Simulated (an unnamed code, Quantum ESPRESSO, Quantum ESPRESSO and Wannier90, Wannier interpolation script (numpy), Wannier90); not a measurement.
**W: intrinsic spin Hall effect**

Aim: the intrinsic spin Hall conductivity of W and its change with filling.

Calculated with Quantum ESPRESSO and Wannier90; PBE, plane waves, spinors with spin–orbit coupling; Wannier interpolation.

Report form: the programs' logs are mostly left out.

## 1. Set-up

Symmetry: Im-3m, No. 229, cubic system. The conventional cell has a = 3.165 Å, b = 3.165 Å, c = 3.165 Å, α = 90.00°, β = 90.00°, γ = 90.00°. Nearest to W lie 8 W at 2.74 Å.

As a file:

```cif
data_structure
_symmetry_space_group_name_H-M 'Im-3m'
_symmetry_Int_Tables_number 229
_cell_length_a 3.1647
_cell_length_b 3.1647
_cell_length_c 3.1647
_cell_angle_alpha 90.000
_cell_angle_beta 90.000
_cell_angle_gamma 90.000
_cell_volume 31.70
loop_
_atom_site_label
_atom_site_type_symbol
_atom_site_symmetry_multiplicity
_atom_site_Wyckoff_symbol
_atom_site_fract_x
_atom_site_fract_y
_atom_site_fract_z
_atom_site_occupancy
W1 W 2 a 0.00000 0.00000 0.00000 1
```

The cell is taken from the Crystallography Open Database. 

## 2. SCF on spinors

A spin Hall current needs spin–orbit coupling here, so the states are spinors from the start. The run fixes the density and the energy scale for the windows of the Wannier step.

File scf.in:

```
&control
  calculation = 'scf', prefix = 'w', outdir = './tmp', pseudo_dir = './pseudo'
/
&system
  ibrav = 0, nat = 1, ntyp = 1
  ecutwfc = 63
  occupations = 'smearing', smearing = 'fd', degauss = 0.003675
  nbnd = 29
  noncolin = .true., lspinorb = .true.
/
&electrons
  conv_thr = 1e-09, mixing_beta = 0.4, mixing_mode = 'plain', electron_maxstep = 100
/
CELL_PARAMETERS angstrom
 -1.58234500 1.58234500 1.58234500
 1.58234500 -1.58234500 1.58234500
 1.58234500 1.58234500 -1.58234500
ATOMIC_SPECIES
 W 1.0 W.upf
ATOMIC_POSITIONS crystal
 W 0.00000000 0.00000000 0.00000000
K_POINTS automatic
 9 9 9 0 0 0
```

On the command line:

```
$ OMP_NUM_THREADS=1 mpirun -n 4 pw.x -nk 4 -in scf.in > scf.out
```

Run time: 8.3 s. Hardware: 4 MPI ranks of Arm Neoverse V2, shared host; 33 s of CPU time.

Numbers from this step:

* Fermi energy: 22.66 eV

The run, held to time reversal, converged; its Fermi energy lies at 22.66 eV on this program's zero.

## 3. States along a path

A path that lies mostly off the mesh serves as the test of the interpolation.

File bands.in:

```
&control
  calculation = 'bands', prefix = 'w', outdir = './tmp', pseudo_dir = './pseudo', verbosity = 'low'
/
&system
  ibrav = 0, nat = 1, ntyp = 1
  ecutwfc = 63
  occupations = 'smearing', smearing = 'fd', degauss = 0.003675
  nbnd = 29
  noncolin = .true., lspinorb = .true.
/
&electrons
  conv_thr = 1e-09, mixing_beta = 0.4, mixing_mode = 'plain', electron_maxstep = 100, diago_full_acc = .true.
/
CELL_PARAMETERS angstrom
 -1.58234500 1.58234500 1.58234500
 1.58234500 -1.58234500 1.58234500
 1.58234500 1.58234500 -1.58234500
ATOMIC_SPECIES
 W 1.0 W.upf
ATOMIC_POSITIONS crystal
 W 0.00000000 0.00000000 0.00000000
K_POINTS crystal_b
6
 0.00000000 0.00000000 0.00000000 10
 0.50000000 -0.50000000 0.50000000 10
 0.00000000 -0.00000000 0.50000000 10
 0.00000000 0.00000000 0.00000000 10
 0.25000000 0.25000000 0.25000000 10
 0.50000000 -0.50000000 0.50000000 10
```

On the command line:

```
$ OMP_NUM_THREADS=1 mpirun -n 4 pw.x -nk 4 -in bands.in > bands.out
```

Elapsed: 9.2 s, on 4 MPI ranks; 36 s of CPU time.

## 4. Non-self-consistent run

This interface needs every point of a uniform mesh, without symmetry, and many empty states for the outer window.

File nscf.in:

```
&control
  calculation = 'nscf', prefix = 'w', outdir = './tmp', pseudo_dir = './pseudo', verbosity = 'low'
/
&system
  ibrav = 0, nat = 1, ntyp = 1
  ecutwfc = 63
  occupations = 'smearing', smearing = 'fd', degauss = 0.003675
  nbnd = 46
  noncolin = .true., lspinorb = .true.
  nosym = .true., noinv = .true.
/
&electrons
  conv_thr = 1e-09, mixing_beta = 0.4, mixing_mode = 'plain', electron_maxstep = 100, diago_full_acc = .true.
/
CELL_PARAMETERS angstrom
 -1.58234500 1.58234500 1.58234500
 1.58234500 -1.58234500 1.58234500
 1.58234500 1.58234500 -1.58234500
ATOMIC_SPECIES
 W 1.0 W.upf
ATOMIC_POSITIONS crystal
 W 0.00000000 0.00000000 0.00000000
K_POINTS crystal
216
 0.0000000000 0.0000000000 0.0000000000 0.00462963
 0.0000000000 0.0000000000 0.1666666667 0.00462963
 0.0000000000 0.0000000000 0.3333333333 0.00462963
 ... (the rest of the uniform mesh)
```

On the command line:

```
$ OMP_NUM_THREADS=1 mpirun -n 4 pw.x -nk 4 -in nscf.in > nscf.out
```

Run time: 75 s. Hardware: 4 MPI ranks.

## 5. The interface to Wannier90

Overlaps between neighbouring points give spreads and the position operator; the spin matrices serve the spin current.

File pw2wan.in:

```
&inputpp
  outdir = './tmp', prefix = 'w', seedname = 'w'
  write_mmn = .true., write_amn = .true., write_spn = .true., spn_formatted = .true.
/
```

On the command line:

```
$ OMP_NUM_THREADS=1 mpirun -n 4 pw2wannier90.x -in pw2wan.in > pw2wannier90.out
```

Run time: 18 s. Hardware: 4 MPI ranks.

## 6. Wannier90

The subspace is chosen for smoothness across the zone with the frozen states kept; with no localisation steps the functions are the projections of the trial orbitals on that subspace.

File w.win:

```
num_wann = 18
num_bands = 38
exclude_bands = 1-8
dis_win_max = 64.8
dis_froz_max = 25.66
dis_num_iter = 40
dis_conv_tol = 1e-7
dis_mix_ratio = 0.8
num_iter = 0
conv_tol = 1e-6
conv_window = 4
num_print_cycles = 50
guiding_centres = true
spinors = true
spn_formatted = true
write_u_matrices = true
begin projections
f=0.000000,0.000000,0.000000:s;p;d
end projections
begin unit_cell_cart
ang
 -1.58234500 1.58234500 1.58234500
 1.58234500 -1.58234500 1.58234500
 1.58234500 1.58234500 -1.58234500
end unit_cell_cart
begin atoms_frac
W 0.00000000 0.00000000 0.00000000
end atoms_frac
mp_grid = 6 6 6
begin kpoints
 0.0000000000 0.0000000000 0.0000000000
 0.0000000000 0.0000000000 0.1666666667
 0.0000000000 0.0000000000 0.3333333333
 ... (the rest of the uniform mesh)
end kpoints
```

On the command line:

```
$ OMP_NUM_THREADS=1 mpirun -n 4 wannier90.x w > wannier90.out
```

Wannier90's subspace iteration was stopped at its cap, which is common practice; the check of the interpolation is the first test of the model.

Numbers from this step:

| Property | Result |
| --- | --- |
| gauge-invariant spread | 16.69 Å² |
| diagonal spread | 0.002886 Å² |
| off-diagonal spread | 11.84 Å² |
| total spread | 28.54 Å² |

## 7. Check of the interpolation

Before any sum the model is held against the path.

File w.win:

```
(the same file with)
geninterp = true
```

On the command line:

```
$ OMP_NUM_THREADS=1 postw90.x w > geninterp.out
```

Wannier model against the run's bands. The electronic bands at the labelled points (eV, zero at the Fermi level; # counts the bands kept):

```csv
point,#3,#4,#5,#6,#7,#8,#9,#10
Γ,-1.52,-1.52,-1.52,-1.52,-1.01,-1.01,2.23,2.23
halfway,-2.97,-2.97,-0.91,-0.91,-0.39,-0.39,1.32,1.32
H,-5.94,-5.94,4.86,4.86,4.86,4.86,5.59,5.59
halfway,-3.81,-3.81,-0.87,-0.87,0.19,0.19,5.59,5.59
N,-3.68,-3.68,0.47,0.47,2.05,2.05,3.18,3.18
halfway,-2.66,-2.66,-2.05,-2.05,1.42,1.42,1.60,1.60
Γ,-1.52,-1.52,-1.52,-1.52,-1.01,-1.01,2.23,2.23
halfway,-3.12,-3.12,-3.01,-3.01,2.04,2.04,2.41,2.41
P,-2.93,-2.93,-2.93,-2.93,3.29,3.29,3.29,3.29
halfway,-3.51,-3.51,-3.48,-3.48,2.52,2.52,2.94,2.94
H,-5.94,-5.94,4.86,4.86,4.86,4.86,5.59,5.59
```

The same for DFT:

| point | #3 | #4 | #5 | #6 | #7 | #8 | #9 | #10 |
| --- | --- | --- | --- | --- | --- | --- | --- | --- |
| Γ | -1.52 | -1.52 | -1.52 | -1.52 | -1.01 | -1.01 | 2.23 | 2.23 |
| H | -5.94 | -5.94 | 4.86 | 4.86 | 4.86 | 4.86 | 5.59 | 5.59 |
| N | -3.68 | -3.68 | 0.47 | 0.47 | 2.05 | 2.05 | 3.07 | 3.07 |
| Γ | -1.52 | -1.52 | -1.52 | -1.52 | -1.01 | -1.01 | 2.23 | 2.23 |
| P | -2.89 | -2.89 | -2.89 | -2.89 | 3.24 | 3.24 | 3.24 | 3.24 |
| H | -5.94 | -5.94 | 4.86 | 4.86 | 4.86 | 4.86 | 5.59 | 5.59 |

Read from the output:

```yaml
miss_along_the_path_near_the_fermi_energy_r_m_s: 0.0158 eV
miss_along_the_path_near_the_fermi_energy_largest: 0.0608 eV
```

## 8. Interpolation on dense meshes

The spin Berry curvature peaks sharply where spin–orbit coupling splits states near the Fermi energy, so the sum is repeated on finer meshes, and a temperature smooths the occupation step.

A script takes Wannier90's subspace and gauge as they are, with no iterations of its own, and reads the exact spin matrices. Pairs of states closer than 0.02 eV are damped in the spin and orbital sums (the key broadening serves the optics alone). Meshes are rounded to multiples of the Wannier mesh, and the results are averaged over the point group, which imposes its zeros and equalities. 

File berry.in:

```
seed = w
model = wannier90
reduce_mesh = true
fermi_energy = 22.66284
temperature = 100
threads = 4
electrons = 6
meshes = 42 42 42  96 96 96  138 138 138
outer_window = 12.73 64.8
frozen_window = 12.73 25.66
broadening = 0.1
```

On the command line:

```
$ python berry.py berry.in
```

Run time: 25 s. Hardware: 4 threads; peak memory 0.33 GiB.

Counting electrons on the dense mesh moves the Fermi energy by -75 meV from the typed one; the mesh and smearing of the self-consistent run and the miss of the model all enter. All sums of the script use the moved value.

The model follows the run's bands within 1.5 eV of the Fermi energy to 16 meV r.m.s. and 61 meV at worst, inside the 50 and 400 meV that were set as limits.

On the meshes from coarse to fine the spin Hall component z:xy at 100 K reads -808, -812 and -810 (hbar/e) S/cm. The last step changes it by under 1 %, so at the Fermi energy the sum has settled for this model.

T = 100 K, mesh [138, 138, 138]. Table of spin Hall conductivity, z:xy = x:yz = y:zx by shift of the Fermi energy, zero at the neutral filling:

```
shift of the Fermi energy (eV)  spin Hall conductivity, z:xy = x:yz = y:zx ((hbar/e) S/cm)
                         -1.50                                                        -568
                         -1.35                                                        -776
                         -1.20                                                        -911
                         -1.05                                                       -1010
                         -0.95                                                       -1069
                         -0.80                                                       -1103
                         -0.65                                                       -1051
                         -0.50                                                        -998
                         -0.35                                                        -943
                         -0.20                                                        -886
                         -0.05                                                        -829
                          0.00                                                        -810
                          0.05                                                        -793
                          0.20                                                        -738
                          0.35                                                        -650
                          0.50                                                        -565
                          0.65                                                        -497
                          0.80                                                        -441
                          0.95                                                        -401
                          1.05                                                        -376
                          1.20                                                        -349
                          1.35                                                        -325
                          1.50                                                        -295
```

The orbital current is built from atom-centred L of all projected shells; its size, and at times its sign, hang on that choice and on the model.

T = 100 K, mesh [138, 138, 138]. Table of orbital Hall conductivity, z:xy = x:yz = y:zx by shift of the Fermi energy, zero at the neutral filling:

shift of the Fermi energy (eV), orbital Hall conductivity, z:xy = x:yz = y:zx ((hbar/e) S/cm) and a bar from the least value:
```
    -1.50       4636 ##############
    -1.40       4645 ###############
    -1.35       4682 #################
    -1.25       4702 ###################
    -1.20       4713 ###################
    -1.10       4735 #####################
    -1.00       4757 ######################
    -0.95       4767 #######################
    -0.85       4789 ########################
    -0.75       4815 ##########################
    -0.70       4827 ###########################
    -0.60       4849 ############################
    -0.55       4856 #############################
    -0.45       4869 #############################
    -0.35       4876 ##############################
    -0.30       4877 ##############################
    -0.20       4877 ##############################
    -0.10       4872 ##############################
    -0.05       4870 ##############################
     0.00       4865 #############################
     0.05       4859 #############################
     0.10       4854 #############################
     0.20       4843 ############################
     0.30       4836 ###########################
     0.35       4830 ###########################
     0.45       4818 ##########################
     0.55       4791 ########################
     0.60       4774 #######################
     0.70       4738 #####################
     0.75       4718 ####################
     0.85       4677 #################
     0.95       4639 ##############
     1.00       4617 #############
     1.10       4576 ##########
     1.20       4535 ########
     1.25       4515 ######
     1.35       4474 ####
     1.40       4456 ###
     1.50       4417
```

## 9. Spin Hall conductivity by postw90

postw90 gives one component by its own formula, as a check of size and sign.

File w.win:

```
(the same file with)
berry = true
berry_task = shc
shc_method = qiao
berry_kmesh = 30 30 30
shc_alpha = 1
shc_beta = 2
shc_gamma = 3
kubo_adpt_smr = false
kubo_smr_fixed_en_width = 0.05
fermi_energy_min = 21.6628
fermi_energy_max = 23.6628
fermi_energy_step = 0.1
```

On the command line:

```
$ OMP_NUM_THREADS=1 mpirun -n 4 postw90.x w > shc.out
```

T = 0 K, mesh [30, 30, 30]. The spin Hall conductivity, z:xy by shift of the Fermi energy, zero at the Fermi energy typed for the model:

```
shift of the Fermi energy (eV)  spin Hall conductivity, z:xy ((hbar/e) S/cm)
                        -1.000                                         -1067
                        -0.900                                         -1090
                        -0.800                                         -1027
                        -0.700                                         -1019
                        -0.600                                          -984
                        -0.500                                          -930
                        -0.400                                          -919
                        -0.300                                          -883
                        -0.200                                          -883
                        -0.100                                          -803
                         0.000                                          -710
                         0.100                                          -669
                         0.200                                          -645
                         0.300                                          -647
                         0.400                                          -580
                         0.500                                          -493
                         0.600                                          -444
                         0.700                                          -418
                         0.800                                          -366
                         0.900                                          -353
                         1.000                                          -331
```

The scan is centred on the Fermi energy typed for the model. At zero temperature and on this coarse mesh it is a rough check: at zero shift it gives -710, and the dense sum at 100 K gave -810 for this component, at a Fermi energy moved by -75 meV. The two also damp close pairs of states differently (0.05 and 0.02 eV), which matters where spin–orbit splittings are that small.

## 10. A check by hand

The volume an atom is 15.85 Å³, and its cube root, d = 2.51 Å, serves as a length scale. One conductance quantum over that length gives (e²/h)/d = 3.874×10⁻⁵ S / 2.51×10⁻⁸ cm = 1543 S/cm. The computed -810 (ħ/e) × S/cm is -0.52 of that. For a sample with a resistivity of 50 μΩ cm (σ = 2×10⁴ S/cm, a value assumed for the example) the spin Hall angle, θ = (2e/ħ) σ_s/σ, would be 2 × -810/20000 = -8.1 %; authors who leave out the factor 2 quote half of that.

## 11. What came out

```json
{"spin Hall conductivity z:xy (spin:current,field) at 100 K": "-810 (hbar/e) S/cm", "orbital Hall conductivity z:xy at 100 K, atom-centred L of all projected shells": "4865 (hbar/e) S/cm", "Wannier functions": "18, miss along the path 16 meV r.m.s. near the Fermi energy"}
```

**Reading.** The spin Hall conductivity z:xy is -810 (hbar/e) S/cm, a sizeable value. Within ±1.0 eV this spin Hall component is largest in size, about -1104, with the Fermi energy shifted by -0.85 eV; away from zero shift the mesh wasn't checked. Along the transition series the intrinsic spin Hall conductivity tends to be negative up to about seven s and d electrons an atom and positive beyond, following the sign of L·S. This crystal has 6, and its sign follows the trend. Only the intrinsic part is computed; wherever there are carriers, scattering adds side-jump and skew parts of either sign.

[Logs and program files are shortened in this print: banners, set-up blocks, solver, clock and traceback lines can be left out without a mark of their own.]

[Logs are printed without paths, hosts, clocks, repeated set-up lines and the standing remarks that a program may print on its own settings, such as how far it seeks lower states.]

[Hosts, paths, dates, database ids (printed as entryN), source tags and the programs' standing remarks are cut or masked in the printed files.]

[Where a cell is said to come from a database of computed structures, the database is the Materials Project.]

[Lattice constants of own cells that a recipe calls measured were typed without a cited source.]

[This study's Quantum ESPRESSO runs used version 7.5.]
